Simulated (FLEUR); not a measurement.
# EuS: parallel and opposed starts

Aim: find out whether EuS carries moments, and which collinear order costs least.

Method: PBE with U = 6 eV on Eu f; all-electron FLAPW, Dirac cores, scalar-relativistic bands, in FLEUR MaX-R8.1.

The database entry behind the starting cell differs from later determinations by our own check (0.1 to 0.3 % short, probably kX units), so it need not match the best structure at ambient conditions.

## 1. Starting point

It takes space group Fm-3m (No. 225, cubic). The conventional cell has a = 5.957 Å, b = 5.957 Å, c = 5.957 Å, α = 90.00°, β = 90.00°, γ = 90.00°. Nearest to Eu lie 6 S at 2.98 Å. Nearest to S lie 6 Eu at 2.98 Å. Farther neighbours and most contacts between anions are not listed.

## 2. Run 1 (ferro +)

The parallel start comes first: it shows whether parallel moments hold. A Hubbard U acts on the open shell, since semilocal functionals spread its electrons too much.

The file n_mmp_mat seeds the f occupations with whole cubic orbitals by Hund's first rule, so that the U acts from the first pass. inpgen writes inp.xml from crystal.txt; cutoffs, mixing, functional, smearing and local orbitals are then set in the file. The k list default-1 (kpts.xml, not shown) is a Γ-centred 8×8×8 mesh; where the ranks do not divide the number of points, some are split in two of half the weight.

inp.xml

```
<?xml version="1.0" encoding="UTF-8" standalone="no"?>
<fleurInput fleurInputVersion="0.39">
   <comment>
      EuS
   </comment>
   <calculationSetup>
      <cutoffs Kmax="3.6" Gmax="10.8" GmaxXC="10.8" numbands="0"/>
      <scfLoop itmax="120" minDistance="0.0001" maxIterBroyd="15" imix="Anderson" alpha="0.05" precondParam="0.0" spinf="2.0" sdNocoIR="T"/>
      <coreElectrons ctail="T" frcor="F" kcrel="0" coretail_lmax="0"/>
      <xcFunctional name="pbe" relativisticCorrections="F"/>
      <magnetism jspins="2"/>
      <soc l_soc="F" theta="0.0" phi="0.0" spav="F"/>
      <expertModes spex="0" secvar="F"/>
      <geometryOptimization l_f="F" forcealpha="1.0" forcemix="BFGS" epsdisp="0.00001" epsforce="0.00001"/>
      <ldaU l_linMix="F" mixParam="0.05" spinf="1.0"/>
   </calculationSetup>
   <cell>
      <bzIntegration valenceElectrons="23.0" mode="hist" fermiSmearingEnergy="0.00183747">
         <kPointListSelection listName="default-1"/>
         <xi:include xmlns:xi="http://www.w3.org/2001/XInclude" href="kpts.xml"> </xi:include>
      </bzIntegration>
      <xi:include xmlns:xi="http://www.w3.org/2001/XInclude" href="sym.xml"> </xi:include>
      <bulkLattice scale="1.0">
         <bravaisMatrix>
            <row-1>    0.0000000000000000     5.6285492621210995     5.6285492621210995</row-1>
            <row-2>    5.6285492621210995     0.0000000000000000     5.6285492621210995</row-2>
            <row-3>    5.6285492621210995     5.6285492621210995     0.0000000000000000</row-3>
         </bravaisMatrix>
      </bulkLattice>
   </cell>
   <atomSpecies>
      <species name="Europium (7.000" element="Eu" atomicNumber="63">
         <mtSphere radius="2.8" gridPoints="925" logIncrement="0.014"/>
         <atomicCutoffs lmax="10" lnonsphr="8"/>
         <electronConfig flipSpins="F">
            <coreConfig>(1s1/2) (2s1/2) (2p1/2) (2p3/2) (3s1/2) (3p1/2) (3p3/2) (4s1/2) (3d3/2) (3d5/2) (4p1/2) (4p3/2) (4d3/2) (4d5/2)</coreConfig>
            <valenceConfig>(5s1/2) (5p1/2) (5p3/2) (6s1/2) (4f5/2) (4f7/2)</valenceConfig>
            <stateOccupation state="(4f5/2)" spinUp="3.0" spinDown="0.0"/>
            <stateOccupation state="(4f7/2)" spinUp="4.0" spinDown="0.0"/>
         </electronConfig>
         <energyParameters s="6" p="6" d="5" f="4"/>
         <ldaU l="3" U="6.0" J="0.0" l_amf="F"/>
         <lo type="SCLO" l="0" n="5" eDeriv="0"/>
         <lo type="SCLO" l="1" n="5" eDeriv="0"/>
      </species>
      <species name="Sulfur (S)" element="S" atomicNumber="16">
         <mtSphere radius="2.17" gridPoints="717" logIncrement="0.016"/>
         <atomicCutoffs lmax="8" lnonsphr="6"/>
         <electronConfig flipSpins="F">
            <coreConfig>(1s1/2) (2s1/2) (2p1/2) (2p3/2)</coreConfig>
            <valenceConfig>(3s1/2) (3p1/2) (3p3/2)</valenceConfig>
            <stateOccupation state="(3p1/2)" spinUp="0.666667" spinDown="0.666667"/>
            <stateOccupation state="(3p3/2)" spinUp="1.333333" spinDown="1.333333"/>
         </electronConfig>
         <energyParameters s="3" p="3" d="3" f="4"/>
      </species>
   </atomSpecies>
   <atomGroups>
      <atomGroup species="Europium (7.000">
         <relPos label="                   1">.0000000000 .0000000000 .0000000000</relPos>
         <force calculate="T" relaxXYZ="TTT"/>
      </atomGroup>
      <atomGroup species="Sulfur (S)">
         <relPos label="                   2">1.000/2.000 1.000/2.000 1.000/2.000</relPos>
         <force calculate="T" relaxXYZ="TTT"/>
      </atomGroup>
   </atomGroups>
   <output dos="F" band="F" slice="F">
      <bandDOS minEnergy="-.5*Htr" maxEnergy="0.5*Htr" sigma="0.015" storeEVData="T"/>
      <plotting iplot="0" polar="F">
         <plot TwoD="T" vec1="  1.0  0.0  0.0" vec2="  0.0  1.0  0.0" vec3="  0.0  0.0  1.0" zero="  0.0  0.0  0.0" file="plot"/>
      </plotting>
      <moessbauerParams electricFieldGradient="F" isomerShift="F" coreHyperfine="F" valenceHyperfine="F"/>
   </output>
</fleurInput>
```

crystal.txt

```
EuS
&input film=F cartesian=F /
0.00000000000  2.97850000000  2.97850000000
2.97850000000  0.00000000000  2.97850000000
2.97850000000  2.97850000000  0.00000000000
1.8897261246
1.0 1.0 1.0

2
63 0.00000000000  0.00000000000  0.00000000000 : 7.000
16 0.50000000000  0.50000000000  0.50000000000

&kpt div1=8 div2=8 div3=8 gamma=T /
```

Run with:

```
$ OMP_NUM_THREADS=1 inpgen -f crystal.txt > inpgen.log  # inp.xml is then edited as shown
$ OMP_NUM_THREADS=1 mpirun -n 4 fleur_MPI > fleur.log
```

The log of the run:

```text
Welcome to FLEUR        (www.flapw.de)
      MaX-Release 8.1          (www.max-centre.eu)

 ========== k-point set info ==========
 Selected k-point list: default-1
 k-point list type: mesh
 0 x 0 x 0
 Number of k points: 32

 ------------Calculation Setup---------------------------
 Number of MPI-tasks      :            4
 Number of PE/node        :            4
 Number of OMP-threads    :            1
 k-points in parallel     :            4
 pe's per k-point         :            1
 No of k-point loops      :            8
 Eigenvalue solver        :       lapack
 Number of basis functions:          307
 Approximate size of matrices (H+S) per k-point:         0.001 GB
 --------------------------------------------------------
 Iteration:     1   Distance:       6.67980016 me/bohr^3
 Iteration:     2   Distance:       5.92568734 me/bohr^3
 Iteration:     3   Distance:       2.80276364 me/bohr^3
 Iteration:     4   Distance:       2.09151162 me/bohr^3
 Iteration:     5   Distance:       1.46524314 me/bohr^3
 Iteration:     6   Distance:       0.33279924 me/bohr^3
 Iteration:     7   Distance:       0.28893276 me/bohr^3
 Iteration:     8   Distance:       0.04978007 me/bohr^3
 Iteration:     9   Distance:       0.04133124 me/bohr^3
 Iteration:    10   Distance:       0.01321604 me/bohr^3
 Iteration:    11   Distance:       0.00472338 me/bohr^3
 Iteration:    12   Distance:       0.00218117 me/bohr^3
 Iteration:    13   Distance:       0.00074257 me/bohr^3
 Iteration:    14   Distance:       0.00050352 me/bohr^3
 Iteration:    15   Distance:       0.00006083 me/bohr^3

 ********************************************************************
 Run finished successfully
 Stop message:
   all done
 ********************************************************************

--- out.xml (last complete iteration) ---
<iteration numberForCurrentRun="   15" overallNumber="   15">
         [... left out ...]
         <bandgap value="0.7057755296" units="eV"/>
         <sumValenceSingleParticleEnergies value="-2.8580807323" units="Htr"/>
         <FermiEnergy value="0.2424019220" units="Htr"/>
         <valenceDensity>
            <mtCharges spin="1">
               <mtCharge atomType="1" total="11.0501243" s="1.0408743" p="2.9369194" d="0.1819810" f="6.8872755"/>
               <mtCharge atomType="2" total="2.2105674" s="0.7461607" p="1.4542626" d="0.0088516" f="0.0010247"/>
            </mtCharges>
            <mtCharges spin="2">
               <mtCharge atomType="1" total="4.1072628" s="1.0336812" p="2.9083629" d="0.1427197" f="0.0193268"/>
               <mtCharge atomType="2" total="2.2718963" s="0.7518589" p="1.5156210" d="0.0037508" f="0.0005307"/>
            </mtCharges>
            <spinDependentCharge spin="1" total="15.0000000" interstitial="1.7393084" mtSpheres="13.2606916"/>
            <spinDependentCharge spin="2" total="8.0000000" interstitial="1.6208408" mtSpheres="6.3791592"/>
            <totalCharge value="23.0000000000"/>
         </valenceDensity>
         [... left out ...]
         <allElectronCharges>
            <spinDependentCharge spin="1" total="43.0000000" interstitial="1.7393605" mtSpheres="41.2606395"/>
            <spinDependentCharge spin="2" total="36.0000000" interstitial="1.6208951" mtSpheres="34.3791049"/>
            <totalCharge value="78.9999999864"/>
         </allElectronCharges>
         <magneticMomentsInMTSpheres units="muBohr">
            <globalMagMoment atomType="1" vec="0.00000   0.00000   6.94286"/>
            <localMagMoment atomType="1" vec="0.00000   0.00000   6.94286"/>
            <globalMagMoment atomType="2" vec="0.00000   0.00000  -0.06133"/>
            <localMagMoment atomType="2" vec="0.00000   0.00000  -0.06133"/>
         </magneticMomentsInMTSpheres>
         <moessbauerParams unitsHFF="kG" unitsIS="e/bohr^3" unitsEFG="Htr/bohr^2">
         </moessbauerParams>
         <totalEnergy value="   -11251.8275646061" units="Htr">
            <sumOfEigenvalues value="    -6896.8162310224">
               <coreElectrons value="-6893.9581502901"/>
               <valenceElectrons value="-2.8580807323"/>
            </sumOfEigenvalues>
            <densityCoulombPotentialIntegral value="-18746.6419455665"/>
            <densityEffectivePotentialIntegral value="-19098.4523083486"/>
            <chargeDenXCDenIntegral value="-269.4597006592"/>
            <FockExchangeEnergyValence value="0.0000000000"/>
            <FockExchangeEnergyCore value="0.0000000000"/>
            <atomTypeDependentContributions atomType="1">
               <electronNucleiInteractionDifferentMTs value="13304.3698837972"/>
               <MadelungTerm value="-27.2785147973"/>
            </atomTypeDependentContributions>
            <atomTypeDependentContributions atomType="2">
               <electronNucleiInteractionDifferentMTs value="472.3434625959"/>
               <MadelungTerm value="-7.4381972700"/>
            </atomTypeDependentContributions>
            <dftUCorrection value="-0.7470899707"/>
            <tkbTimesEntropy value="0.0000001492"/>
            <freeEnergy value="-11251.8275647553"/>
            <extrapolationTo0K value="-11251.8275646807"/>
         </totalEnergy>
         <ldaUDensityMatrix>
            <densityMatrixFor spin="1" atomType="1" uIndex="1" l="3" U="6.00000000" J="0.00000000">
               (+0.98406,+0.00000) (+0.00000,+0.00000) (+0.00000,+0.00000) (+0.00000,+0.00000) (+0.00007,+0.00000) (+0.00000,+0.00000) (+0.00000,+0.00000)
               (+0.00000,+0.00000) (+0.98351,+0.00000) (+0.00000,+0.00000) (+0.00000,+0.00000) (+0.00000,+0.00000) (+0.00046,+0.00000) (+0.00000,+0.00000)
               (+0.00000,+0.00000) (+0.00000,+0.00000) (+0.98402,+0.00000) (+0.00000,+0.00000) (+0.00000,+0.00000) (+0.00000,+0.00000) (+0.00007,+0.00000)
               (+0.00000,+0.00000) (+0.00000,+0.00000) (+0.00000,+0.00000) (+0.98411,+0.00000) (+0.00000,+0.00000) (+0.00000,+0.00000) (+0.00000,+0.00000)
               (+0.00007,+0.00000) (+0.00000,+0.00000) (+0.00000,+0.00000) (+0.00000,+0.00000) (+0.98402,+0.00000) (+0.00000,+0.00000) (+0.00000,+0.00000)
               (+0.00000,+0.00000) (+0.00046,+0.00000) (+0.00000,+0.00000) (+0.00000,+0.00000) (+0.00000,+0.00000) (+0.98351,+0.00000) (+0.00000,+0.00000)
               (+0.00000,+0.00000) (+0.00000,+0.00000) (+0.00007,+0.00000) (+0.00000,+0.00000) (+0.00000,+0.00000) (+0.00000,+0.00000) (+0.98406,+0.00000)
            </densityMatrixFor>
            <densityMatrixFor spin="2" atomType="1" uIndex="1" l="3" U="6.00000000" J="0.00000000">
               (+0.00367,+0.00000) (+0.00000,+0.00000) (+0.00000,+0.00000) (+0.00000,+0.00000) (+0.00178,+0.00000) (+0.00000,+0.00000) (+0.00000,+0.00000)
               (+0.00000,+0.00000) (+0.00071,+0.00000) (+0.00000,+0.00000) (+0.00000,+0.00000) (+0.00000,+0.00000) (+0.00066,+0.00000) (+0.00000,+0.00000)
               (+0.00000,+0.00000) (+0.00000,+0.00000) (+0.00275,+0.00000) (+0.00000,+0.00000) (+0.00000,+0.00000) (+0.00000,+0.00000) (+0.00178,+0.00000)
               (+0.00000,+0.00000) (+0.00000,+0.00000) (+0.00000,+0.00000) (+0.00505,+0.00000) (+0.00000,+0.00000) (+0.00000,+0.00000) (+0.00000,+0.00000)
               (+0.00178,+0.00000) (+0.00000,+0.00000) (+0.00000,+0.00000) (+0.00000,+0.00000) (+0.00275,+0.00000) (+0.00000,+0.00000) (+0.00000,+0.00000)
               (+0.00000,+0.00000) (+0.00066,+0.00000) (+0.00000,+0.00000) (+0.00000,+0.00000) (+0.00000,+0.00000) (+0.00071,+0.00000) (+0.00000,+0.00000)
               (+0.00000,+0.00000) (+0.00000,+0.00000) (+0.00178,+0.00000) (+0.00000,+0.00000) (+0.00000,+0.00000) (+0.00000,+0.00000) (+0.00367,+0.00000)
            </densityMatrixFor>
         </ldaUDensityMatrix>
         <ldaUDensityMatrixConvergence>
            <distance spin="1" distance="0.000001"/>
            <distance spin="2" distance="0.000000"/>
         </ldaUDensityMatrixConvergence>
         <densityConvergence units="me/bohr^3">
            <chargeDensity spin="1" distance="0.0000310611"/>
            <chargeDensity spin="2" distance="0.0000313552"/>
            <overallChargeDensity distance="0.0000608313"/>
            <spinDensity distance="0.0000139798"/>
         </densityConvergence>
      </iteration>
```

Run time: 15 s. Hardware: 4 MPI ranks of Intel Xeon Platinum 8488C (Sapphire Rapids), shared host; peak memory 0.26 GiB; 60 s of CPU time.

Read from the output:

- free energy: -306177.8258 eV
- program's band gap on this mesh (in a metal only a level spacing): 0.7058 eV
- magnetization: 7 μB
- final state: ferromagnetic, with opposed induced moments
- largest moment: 6.943 μB

After 15 cycles the largest moment stands at 6.94 μB.

(Part 1 of 3 ends here.)

[Logs and program files are shortened in this print: banners, set-up blocks, solver, clock and traceback lines can be left out without a mark of their own.]

[Logs are printed without paths, hosts, clocks, repeated set-up lines and the standing remarks that a program may print on its own settings, such as how far it seeks lower states.]

[Hosts, paths, dates, database ids (printed as entryN), source tags and the programs' standing remarks are cut or masked in the printed files.]

[Where a cell is said to come from a database of computed structures, the database is the Materials Project.]
